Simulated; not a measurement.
# Optical spectrum of Te2W (model structure), level by level

How far do the settings move the optical read-outs of Te2W (model structure)? The structure is a model built here, which may or may not match a known phase.

Method: DFT, PBE, plane-wave PAW, default files, scalar-relativistic, independent-particle optical response without local fields.

Report form: the programs' logs are mostly left out.

### Step 1. The starting structure

The cell holds 3 atoms: 1 W and 2 Te. Its edges and angles: a = 3.620 Å, b = 6.270 Å, c = 31.079 Å, α = 90.0°, β = 90.0°, γ = 30.0°. All Mo replaced by W in a single layer of Te2Mo. Vacuum lies along c. The height across the vacuum is the one that the program set for its solve, not the one typed.

### Step 2. Relaxation

The structure was built or cut out here, so it is relaxed before any spectrum is computed.

This step: DFT, PBE, plane-wave PAW, default files, scalar-relativistic, relaxation.

The input, input.yaml:

```yaml
crystal:
  lattice:
    - [3.6200076, 0.0, 0.0]
    - [5.4300114, 3.13501854, 0.0]
    - [0.0, 0.0, 19.57947964]
  atoms:
    - { symbol: W, position: [0.0, 0.33333333, 0.50004662] }
    - { symbol: Te, position: [0.0, 0.0, 0.59293953] }
    - { symbol: Te, position: [0.0, 0.0, 0.40706047] }
  periodic: [true, true, false]
kpoints:
  mp_grid: { grid: [14, 14, 1] }
scf:
  occupations: { method: fermi_dirac, width: 0.05 }
hamiltonian:
  xc: pbe
  pseudopotentials: { kind: paw }
output:
  forces: true
  stress: true
relax:
  f_tol: 0.02
  max_steps: 50
  cell: {}
```

Launch:

```console
dft run input.yaml --threads 4 --pin off --max-ram 8192MiB --backend cpu --events-out ev --progress --plain --runs-dir out
```

The job ended after 23 s (4 threads of Intel Xeon Platinum 8488C (Sapphire Rapids), shared host; peak memory 0.86 GiB).

With the open boundary the program solves in a cell lengthened to 31.1 Å along the normal; volumes below are of that cell.

The steps of the relaxation:

```csv
step,energy less that of the first step (eV),largest force component (eV/Å),volume (Å³)
1,0.0000,0.4132,352.71
2,0.0477,1.1677,340.48
3,-0.0289,0.0779,345.90
4,-0.0333,0.0213,339.69
5,-0.0335,0.0048,340.81
6*,-0.0329,0.0049,340.81
```

Relaxation steps marked * repeat the geometry before them on a plane-wave basis chosen anew for their cell, so energy and pressure can jump there. Relaxation step 2 was tried and not accepted.

Forces are held to the 6 operations that the run works with; a distortion that breaks them can't arise in this run.

```csv
cell as run,before,after,change
a (Å),3.620,3.558,-1.7 %
b (Å),6.270,6.163,-1.7 %
```

Final coordinates:

```xyz
3
Lattice="3.5584 0.0000 0.0000 5.3376 3.0817 0.0000 0.0000 0.0000 31.0788" Properties=species:S:1:pos:R:3
W     1.7792    1.0272    9.7900
Te    0.0000    0.0000   11.6034
Te    0.0000    0.0000    7.9767
```

The relaxation ends with a largest force component of 0.0049 eV/Å.

### Step 3. Spectrum

The spectrum is a sum over vertical transitions between filled and empty bands at the fixed density, so many empty bands are needed.

This step: DFT, PBE, plane-wave PAW, default files, scalar-relativistic, independent-particle optical response without local fields.

The input, input.yaml:

```yaml
crystal:
  lattice:
    - [3.5584109922, 0.0, 0.0]
    - [5.3376164883, 3.0816743163, 0.0]
    - [0.0, 0.0, 18.63]
  atoms:
    - { symbol: W, position: [0.0, 0.3333333333, 0.4999999981] }
    - { symbol: Te, position: [0.0, 0.0, 0.5973360743] }
    - { symbol: Te, position: [0.0, 0.0, 0.4026639257] }
kpoints:
  mp_grid: { grid: [15, 15, 1] }
scf:
  occupations: { method: fixed }
hamiltonian:
  xc: pbe
  pseudopotentials: { kind: paw }
output:
  optics:
    e_range: [0, 10]
    de: 0.05
    sigma: 0.1
    nscf_kmesh: { grid: [27, 27, 1] }
    bands: { spectra_wanted_up_to: 10 }
```

Run time: 34 s. Hardware: 4 threads; peak memory 1.7 GiB.

Read-outs, printed or worked out from the files:

```
static polarisability along x                         : 10.24 Å
onset (0.5 % absorbance, or the direct gap if higher) : 1.061 eV
strongest absorbance peak                             : 3.698 eV
peak absorbance                                       : 24.04 %
least direct gap on the mesh                          : 1.061 eV
bands summed                                          : 50
spectra valid up to                                   : 13.32 eV
program's estimate of the k-sum error in Im epsilon   : 0.77 %
electrons in the f-sum                                : 23.91
```

Table of absorbance of the free sheet, E ∥ x or y by photon energy; read off at these points:

photon energy (eV), absorbance of the free sheet, E ∥ x or y (%) and a bar:
```
    0.750        0.0 
    1.000        0.8 #
    1.250        3.8 #####
    1.500        3.7 #####
    1.750        5.3 #######
    2.000       16.6 #####################
    2.250       13.7 #################
    2.500       12.1 ###############
    2.750        8.1 ##########
    3.000       17.0 #####################
    3.250       21.9 ###########################
    3.500       22.1 ############################
    3.700       24.0 ##############################
    3.750       23.5 #############################
    4.000       22.4 ############################
    4.250       16.9 #####################
    4.500       14.5 ##################
    4.750       16.9 #####################
    5.000       14.9 ###################
    5.250       21.2 ##########################
    5.350       23.6 #############################
    5.500       19.7 #########################
    5.750       11.3 ##############
    6.000        7.1 #########
    6.250        7.4 #########
    6.500        8.9 ###########
    6.750       10.8 #############
    7.000        9.5 ############
    7.250        8.3 ##########
    7.500        8.8 ###########
    7.750        9.9 ############
    8.000       12.3 ###############
    8.250       16.5 #####################
    8.500       17.1 #####################
    8.550       17.9 ######################
    8.750       15.0 ###################
    9.000       16.4 ####################
    9.250       14.1 ##################
    9.500       12.2 ###############
    9.750       11.8 ###############
   10.000       10.0 ############
```

### Step 4. Sum at the mesh points, 26×26×1

How good is the plain sum over mesh points?

input.yaml, as its differences from that of step 3:

```diff
@@ -21,3 +21,4 @@
     sigma: 0.1
-    nscf_kmesh: { grid: [27, 27, 1] }
+    nscf_kmesh: { grid: [26, 26, 1] }
+    kdotp_interpolation: "off"
     bands: { spectra_wanted_up_to: 10 }
```

Elapsed: 22 s, on 4 threads; peak memory 1.3 GiB; 85 s of CPU time.

This step gave:

* least direct gap on the mesh: 1.103 eV
* spectra valid up to: 13.40 eV

The sum runs over mesh points 0.14 Å⁻¹ apart with no interpolation, so peaks are partly noise of the mesh and static values carry its error.

The runs together. Table of absorbance of the free sheet by photon energy; read off at these points:

```csv
photon energy (eV),base run (%),"sum at the mesh points, 26×26×1 (%)"
0.750,0,0
1.000,0.762,0.807
1.250,3.82,4.27
1.500,3.68,4.11
1.750,5.28,5.25
2.000,16.6,16.5
2.250,13.7,13.5
2.500,12.1,12.0
2.750,8.07,7.76
3.000,17.0,16.1
3.250,21.9,21.8
3.500,22.1,22.1
3.650,23.6,23.4
3.700,24.0,23.3
3.750,23.5,22.9
4.000,22.4,22.7
4.250,16.9,17.2
4.500,14.5,14.8
4.750,16.9,16.0
5.000,14.9,14.4
5.250,21.2,21.3
5.350,23.6,23.4
5.500,19.7,19.6
5.750,11.3,10.9
6.000,7.12,7.42
6.250,7.44,6.85
6.500,8.86,8.60
6.750,10.8,10.2
7.000,9.52,8.99
7.250,8.29,9.16
7.500,8.76,9.08
7.750,9.86,10.1
8.000,12.3,13.2
8.250,16.5,16.5
8.500,17.1,16.7
8.550,17.9,17.6
8.750,15.0,15.0
9.000,16.4,16.0
9.250,14.1,14.5
9.500,12.2,12.6
9.750,11.8,10.4
10.000,9.97,11.0
```

The static polarisability stays at 10.2 Å and the least direct gap goes from 1.06 to 1.10 eV, in 65 % of the base run's time.

### Step 5. Spin-orbit coupling

Does spin-orbit coupling matter here? It needs spinor wave functions, so it costs several times more.

This step: DFT, PBE, plane-wave PAW, default files, with spin-orbit coupling, independent-particle optical response without local fields.

input.yaml, the sections that differ from step 4:

```yaml
hamiltonian:
  xc: pbe
  pseudopotentials: { kind: paw_fr }
magnetization:
  noncollinear: true
  spin_orbit: true
output:
  optics:
    e_range: [0, 10]
    de: 0.05
    sigma: 0.1
    nscf_kmesh: { grid: [27, 27, 1] }
    bands: { spectra_wanted_up_to: 10 }
# crystal, kpoints, scf: as in step 4
```

Elapsed: 4 min, on 4 threads; peak memory 4.3 GiB; 15 min of CPU time.

Numbers from this step:

- static polarisability along x: 10.69 Å
- onset (0.5 % absorbance, or the direct gap if higher): 0.7513 eV
- strongest absorbance peak: 3.319 eV
- peak absorbance: 23.21 %
- least direct gap on the mesh: 0.7443 eV
- bands summed: 100
- spectra valid up to: 13.08 eV
- program's estimate of the k-sum error in Im epsilon: 0.63 %
- electrons in the f-sum: 23.87

The absorbance of the free sheet has structure finer than the step of the table below, so its rows give means over 0.25 eV, whole bins alone (the curve runs from 0 to 10 eV). Peaks (eV: height): base run 2.000: 16.6, 3.700: 24.0, 5.350: 23.6, 8.550: 17.9; spin-orbit coupling 2.200: 15.9, 3.300: 23.1, 4.000: 21.3, 5.600: 19.6, 8.450: 17.7.

The runs together. The absorbance of the free sheet by photon energy; means over each step:

```
photon energy (eV)  base run (%)  spin-orbit coupling (%)
              0.25             0                        0
              0.50             0                  0.00236
              0.75       0.00283                    0.656
              1.00          1.16                     1.82
              1.25          3.70                     2.83
              1.50          3.71                     6.31
              1.75          6.49                     9.08
              2.00          15.5                     10.4
              2.25          14.0                     14.6
              2.50          11.4                     10.6
              2.75          8.31                     15.8
              3.00          16.7                     16.2
              3.25          21.9                     21.0
              3.50          22.2                     17.0
              3.75          22.9                     19.5
              4.00          21.4                     20.8
              4.25          17.1                     17.9
              4.50          14.8                     16.5
              4.75          16.0                     15.0
              5.00          15.1                     16.3
              5.25          20.4                     18.0
              5.50          19.5                     18.2
              5.75          12.0                     14.8
              6.00          7.58                     9.18
              6.25          7.16                     8.05
              6.50          8.85                     9.79
              6.75          10.7                     10.5
              7.00          9.68                     9.18
              7.25          8.56                     9.23
              7.50          8.77                     9.26
              7.75          10.2                     10.6
              8.00          12.9                     12.2
              8.25          15.8                     15.9
              8.50          16.7                     17.0
              8.75          15.6                     15.7
              9.00          16.1                     14.1
              9.25          14.3                     13.9
              9.50          12.5                     12.9
              9.75          11.7                     12.1
```

The static polarisability goes from 10.2 to 10.7 Å, the least direct gap goes from 1.06 to 0.744 eV, the onset goes from 1.06 to 0.751 eV and the strongest peak goes from 3.70 to 3.32 eV, at 7.1 times the base run's time.

### Step 6. The ladder

Times are for 4 threads of Intel Xeon Platinum 8488C (Sapphire Rapids), shared host. Results by setting:

| no. | run | least direct gap on the mesh (eV) | static polarisability along x (Å) | time | memory (GiB) |
| --- | --- | --- | --- | --- | --- |
| 1 | spectrum | 1.061 | 10.24 | 34 s | 1.7 |
| 2 | sum at the mesh points, 26×26×1 (k not converged) | 1.103 | 10.24 | 22 s | 1.3 |
| 3 | spin-orbit coupling | 0.7443 | 10.69 | 4 min | 4.3 |

### Step 7. Summary of results

```json
{"static polarisability along x": "10.2 Å", "onset (0.5 % absorbance, or the direct gap if higher)": "1.06 eV", "strongest absorbance peak": "3.70 eV", "peak absorbance": "24.0 %"}
```

**Reading.** The static polarisability moves most in “spin-orbit coupling” (+4 %). It changes by under 1 % in “sum at the mesh points, 26×26×1”. Lines 0.1 eV wide carry a tail of absorption under the direct gap, past the threshold already at 0.98 eV. Across the runs of step 6 the least direct gap on the mesh runs from 0.744 eV (spin-orbit coupling) to 1.10 eV (sum at the mesh points, 26×26×1 (k not converged)), while the wall time spans a factor of 11. Excitons and phonon-assisted transitions are missing, and so are local fields; PBE gaps are as a rule too small, which pulls the onset down and the polarisability up. In the base run ε includes the program's bounded estimate of what the bands above those summed add. Spin-orbit coupling is left out of the base run although heavy atoms are present. In the base run the cell is 18.6 Å high, and the in-plane polarisability is (ε − 1) times that height over 4π; a run in another cell uses its own height. Besides steps told in other documents, this task had 1 step that the program refused or didn't finish and 1 step that ran out of time; those not told in a step above aren't shown.

[Logs are printed without paths, hosts, clocks, repeated set-up lines and the standing remarks that a program may print on its own settings, such as how far it seeks lower states.]

[Hosts, paths, dates, database ids (printed as entryN), source tags and the programs' standing remarks are cut or masked in the printed files.]
